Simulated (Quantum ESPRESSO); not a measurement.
# The (110) face of bcc Ba (4-atom slab): surface electronic structure, part 2 of 6

Aim: the bands that angle-resolved photoemission would see on the (110) face of bcc Ba (4-atom slab), and the vacuum level. Spin–orbit coupling is left out of the bands unless a step names it.

Quantum ESPRESSO 7.5; DFT, PBEsol, plane waves, ultrasoft GBRV pseudopotentials, scalar-relativistic.

So far: The structure; Relaxing the atoms.

### 3. Self-consistent run

The self-consistent run comes first.

scf.in reads:

```
&control
  calculation = 'scf'
  prefix = 'pes'
  outdir = './tmp'
  pseudo_dir = './pp'
  tprnfor = .true.
/
&system
  ibrav = 0
  nat = 4
  ntyp = 1
  ecutwfc = 40.0
  ecutrho = 200.0
  occupations = 'smearing'
  nbnd = 34
  smearing = 'fd'
  degauss = 0.00367
/
&electrons
  conv_thr = 2.4e-08
  mixing_beta = 0.3
  electron_maxstep = 120
  mixing_mode = 'local-TF'
/
ATOMIC_SPECIES
Ba 137.3270 ba_pbesol_v1.uspp.F.UPF
CELL_PARAMETERS angstrom
 4.341385160 0.000000000 0.000000000
 -5.788512100 4.093097000 0.000000000
 0.000000000 0.000000000 26.634176570
ATOMIC_POSITIONS crystal
Ba 0.000000000 0.000000000 0.692849840
Ba 0.000000000 0.500000000 0.566544690
Ba 0.000000000 0.000000000 0.433455310
Ba 0.000000000 0.500000000 0.307150160
K_POINTS automatic
14 14 1 0 0 0
```

Started as:

```sh
OMP_NUM_THREADS=1 mpirun -n 4 pw.x -nk 4 -in scf.in > scf.out
```

What it wrote:

```text
[banner, memory and clock lines left out]
Program PWSCF v.7.5 starts

          URL

     Message from routine setup:
     using ibrav=0 with symmetry is DISCOURAGED, use correct ibrav instead

     G-vector sticks info

     bravais-lattice index     =            0
     lattice parameter (alat)  =       8.2040  a.u.
     unit-cell volume          =    3193.8626 (a.u.)^3
     number of atoms/cell      =            4
     number of atomic types    =            1
     number of electrons       =        40.00
     number of Kohn-Sham states=           34
     kinetic-energy cutoff     =      40.0000  Ry
     charge density cutoff     =     200.0000  Ry
     scf convergence threshold =      2.4E-08
     mixing beta               =       0.3000
     number of iterations used =            8  local-TF  mixing
     Exchange-correlation= SLA  PW   PSX  PSC
                           (   1   4  10   8   0   0   0)

     celldm(1)=   8.204029  celldm(2)=   0.000000  celldm(3)=   0.000000
     celldm(4)=   0.000000  celldm(5)=   0.000000  celldm(6)=   0.000000

     crystal axes: (cart. coord. in units of alat)
               a(1) = (   1.000000   0.000000   0.000000 )
               a(2) = (  -1.333333   0.942809   0.000000 )
               a(3) = (   0.000000   0.000000   6.134949 )

     reciprocal axes: (cart. coord. in units 2 pi/alat)
               b(1) = (  1.000000  1.414213 -0.000000 )
               b(2) = (  0.000000  1.060660  0.000000 )
               b(3) = (  0.000000 -0.000000  0.163001 )

     PseudoPot. # 1 for Ba read from file:
     ./pp/ba_pbesol_v1.uspp.F.UPF
     Pseudo is Ultrasoft + core correction, Zval = 10.0
     Generated by new atomic code, or converted to UPF format
     Using radial grid of  907 points,  7 beta functions with:
                l(1) =   0
                l(2) =   0
                l(3) =   1
                l(4) =   1
                l(5) =   2
                l(6) =   2
                l(7) =   3
     Q(r) pseudized with  6 coefficients,  rinner =    1.700   1.700   1.700
                                                       1.700   1.700   1.700
                                                       1.700

     atomic species   valence    mass     pseudopotential
     Ba               10.00   137.32700     Ba( 1.00)

      4 Sym. Ops., with inversion, found ( 2 have fractional translation)

   Cartesian axes

     site n.     atom                  positions (alat units)
         1        Ba     tau(   1) = (   0.0000000   0.0000000   4.2505984  )
         2        Ba     tau(   2) = (  -0.6666665   0.4714045   3.4757228  )
         3        Ba     tau(   3) = (   0.0000000   0.0000000   2.6592262  )
         4        Ba     tau(   4) = (  -0.6666665   0.4714045   1.8843506  )

     number of k points=   100  Fermi-Dirac smearing, width (Ry)=  0.0037

     Number of k-points >= 100: set verbosity='high' to print them.

     Dense  grid:   152733 G-vectors     FFT dimensions: (  40,  64, 240)

     Smooth grid:   109187 G-vectors     FFT dimensions: (  36,  54, 216)

     Initial potential from superposition of free atoms

     starting charge      39.9447, renormalised to      40.0000

     negative rho (up, down):  3.845E-01 0.000E+00
     Starting wfcs are   52 randomized atomic wfcs

     per-process dynamical memory:   296.7 Mb

     Self-consistent Calculation

     iteration #  1     ecut=    40.00 Ry     beta= 0.30
     Davidson diagonalization with overlap
     ethr =  1.00E-02,  avg # of iterations =  2.0

     negative rho (up, down):  3.772E-01 0.000E+00

     total energy              =    -280.67593651 Ry
     estimated scf accuracy    <       0.60024353 Ry

     iteration #  2     ecut=    40.00 Ry     beta= 0.30
     Davidson diagonalization with overlap
     ethr =  1.50E-03,  avg # of iterations =  1.0

     negative rho (up, down):  3.445E-01 0.000E+00

     total energy              =    -280.60547876 Ry
     estimated scf accuracy    <       0.44429978 Ry

     iteration #  3     ecut=    40.00 Ry     beta= 0.30
     Davidson diagonalization with overlap
     ethr =  1.11E-03,  avg # of iterations =  1.6

     negative rho (up, down):  3.571E-01 0.000E+00

     total energy              =    -280.63499758 Ry
     estimated scf accuracy    <       0.03466357 Ry

     iteration #  4     ecut=    40.00 Ry     beta= 0.30
     Davidson diagonalization with overlap
     ethr =  8.67E-05,  avg # of iterations =  7.1

     negative rho (up, down):  3.576E-01 0.000E+00

     total energy              =    -280.62992687 Ry
     estimated scf accuracy    <       0.04140000 Ry

     iteration #  5     ecut=    40.00 Ry     beta= 0.30
     Davidson diagonalization with overlap
     ethr =  8.67E-05,  avg # of iterations =  2.5

     negative rho (up, down):  3.616E-01 0.000E+00

     total energy              =    -280.63214395 Ry
     estimated scf accuracy    <       0.01043079 Ry

     iteration #  6     ecut=    40.00 Ry     beta= 0.30
     Davidson diagonalization with overlap
     ethr =  2.61E-05,  avg # of iterations =  2.9

     negative rho (up, down):  3.608E-01 0.000E+00

     total energy              =    -280.62992081 Ry
     estimated scf accuracy    <       0.02014514 Ry

     iteration #  7     ecut=    40.00 Ry     beta= 0.30
     Davidson diagonalization with overlap
     ethr =  2.61E-05,  avg # of iterations =  5.1

     negative rho (up, down):  3.599E-01 0.000E+00

     total energy              =    -280.63000416 Ry
     estimated scf accuracy    <       0.00648029 Ry

     iteration #  8     ecut=    40.00 Ry     beta= 0.30
     Davidson diagonalization with overlap
     ethr =  1.62E-05,  avg # of iterations =  3.8

     negative rho (up, down):  3.602E-01 0.000E+00

     total energy              =    -280.62947529 Ry
     estimated scf accuracy    <       0.01087012 Ry

     iteration #  9     ecut=    40.00 Ry     beta= 0.30
     Davidson diagonalization with overlap
     ethr =  1.62E-05,  avg # of iterations =  5.0

     negative rho (up, down):  3.598E-01 0.000E+00

     total energy              =    -280.63039157 Ry
     estimated scf accuracy    <       0.00089159 Ry

     iteration # 10     ecut=    40.00 Ry     beta= 0.30
     Davidson diagonalization with overlap
     c_bands:  1 eigenvalues not converged
     c_bands:  1 eigenvalues not converged
     ethr =  2.23E-06,  avg # of iterations =  8.7

     negative rho (up, down):  3.624E-01 0.000E+00

     total energy              =    -280.62943444 Ry
     estimated scf accuracy    <       0.00534542 Ry

     iteration # 11     ecut=    40.00 Ry     beta= 0.30
     Davidson diagonalization with overlap
     ethr =  2.23E-06,  avg # of iterations =  8.9

     negative rho (up, down):  3.595E-01 0.000E+00

     total energy              =    -280.63002414 Ry
     estimated scf accuracy    <       0.00095101 Ry

     iteration # 12     ecut=    40.00 Ry     beta= 0.30
     Davidson diagonalization with overlap
     c_bands:  1 eigenvalues not converged
     ethr =  2.23E-06,  avg # of iterations =  8.8

     negative rho (up, down):  3.592E-01 0.000E+00

     total energy              =    -280.63016278 Ry
     estimated scf accuracy    <       0.00045740 Ry

     iteration # 13     ecut=    40.00 Ry     beta= 0.30
     Davidson diagonalization with overlap
     ethr =  1.14E-06,  avg # of iterations =  4.1

     negative rho (up, down):  3.592E-01 0.000E+00

     total energy              =    -280.63019752 Ry
     estimated scf accuracy    <       0.00000198 Ry

     iteration # 14     ecut=    40.00 Ry     beta= 0.30
     Davidson diagonalization with overlap
     ethr =  4.95E-09,  avg # of iterations =  3.3

     negative rho (up, down):  3.591E-01 0.000E+00

     total energy              =    -280.63019930 Ry
     estimated scf accuracy    <       0.00000214 Ry

     iteration # 15     ecut=    40.00 Ry     beta= 0.30
     Davidson diagonalization with overlap
     ethr =  4.95E-09,  avg # of iterations =  1.9

     negative rho (up, down):  3.591E-01 0.000E+00

     total energy              =    -280.63019948 Ry
     estimated scf accuracy    <       0.00000003 Ry

     iteration # 16     ecut=    40.00 Ry     beta= 0.30
     Davidson diagonalization with overlap
     ethr =  8.13E-11,  avg # of iterations =  4.6

     negative rho (up, down):  3.591E-01 0.000E+00

     End of self-consistent calculation

     Number of k-points >= 100: set verbosity='high' to print the bands.

     the Fermi energy is     2.0392 ev

!    total energy              =    -280.63019951 Ry
     estimated scf accuracy    <          5.0E-09 Ry
     smearing contrib. (-TS)   =      -0.00313254 Ry
     internal energy E=F+TS    =    -280.62706696 Ry

     The total energy is F=E-TS. E is the sum of the following terms:
     one-electron contribution =    -701.54486324 Ry
     hartree contribution      =     353.64472445 Ry
     xc contribution           =    -109.83864666 Ry
     ewald contribution        =     177.11171848 Ry

     convergence has been achieved in  16 iterations

     negative rho (up, down):  3.591E-01 0.000E+00

     Forces acting on atoms (cartesian axes, Ry/au):

     atom    1 type  1   force =     0.00000000    0.00000000    0.00008969
     atom    2 type  1   force =     0.00000000    0.00000000   -0.00264116
     atom    3 type  1   force =     0.00000000    0.00000000    0.00264116
     atom    4 type  1   force =     0.00000000    0.00000000   -0.00008969

     Total force =     0.003737     Total SCF correction =     0.000197

     XML data file, charge density, pseudopotentials, collected wavefunctions

                                        0.00s GPU  (    2362 calls)
```

Elapsed: 4.3 min, on 4 MPI ranks of Intel Xeon 6975P-C (Granite Rapids), shared host.

Numbers from this step:

| Quantity | Value |
| --- | --- |
| free energy | -3818.1684 eV |
| Fermi energy | 2.039 eV |

### 4. Planar potential and vacuum level

pp.x writes the bare plus Hartree potential and average.x takes its planar mean, whose flat part in the vacuum is the vacuum level.

pp.in reads:

```
&inputpp
  prefix = 'pes'
  outdir = './tmp'
  filplot = 'v.dat'
  plot_num = 11
/
```

average.in reads:

```
1
v.dat
1.0
400
3
3.779
```

Started as:

```sh
OMP_NUM_THREADS=1 pp.x -in pp.in > pp.out
OMP_NUM_THREADS=1 average.x < average.in > average.out
```

What it wrote:

```text
[banner, memory and clock lines left out]
Program POST-PROC v.7.5 starts

          URL

     ./tmp/pes.save/

     IMPORTANT: XC functional enforced from input :
     Exchange-correlation= PBESOL
                           (   1   4  10   8   0   0   0)
     Any further DFT definition will be discarded
     Please, verify this is what you really want

     G-vector sticks info

     negative rho (up, down):  3.591E-01 0.000E+00

     Calling punch_plot, plot_num =  11
     Writing data to file  v.dat
     Message from routine chdens:
     namelist plot not found or invalid, exiting
```

Wall time 4.4 s (1 MPI rank).

Numbers from this step:

```yaml
work_function_upper_face: 2.440 eV
work_function_lower_face: 2.440 eV
```

From the Fermi level. Planar mean, electrostatic potential against z:

z (Å), planar mean, electrostatic potential (eV) and a bar from the least value:
```
        0       2.44 ##############################
        1       2.44 ##############################
        2       2.44 ##############################
        3       2.44 ##############################
        4       2.42 ##############################
        5       2.34 ##############################
        6       1.86 ############################
        7      -0.53 ###################
        8      -5.94 
        9      -2.36 #############
       10       1.20 ##########################
       11      -4.26 ######
       12      -4.81 ####
       13       1.13 #########################
       14      -0.41 ####################
       15      -5.81 
       16      -1.57 ################
       17       1.02 #########################
       18      -4.88 ####
       19      -4.70 ####
       20       0.83 ########################
       21       2.13 #############################
       22       2.39 ##############################
       23       2.43 ##############################
       24       2.44 ##############################
       25       2.44 ##############################
       26       2.44 ##############################
```

(Part 2 of 6 ends here.)

[Logs are printed without paths, hosts, clocks, repeated set-up lines and the standing remarks that a program may print on its own settings, such as how far it seeks lower states.]

[Hosts, paths, dates, database ids (printed as entryN), source tags and the programs' standing remarks are cut or masked in the printed files.]

[Maps of the electrostatic potential energy from the unnamed code leave out the sawtooth potential of an applied field or a dipole correction, so their vacuum need not be flat; work functions include it.]
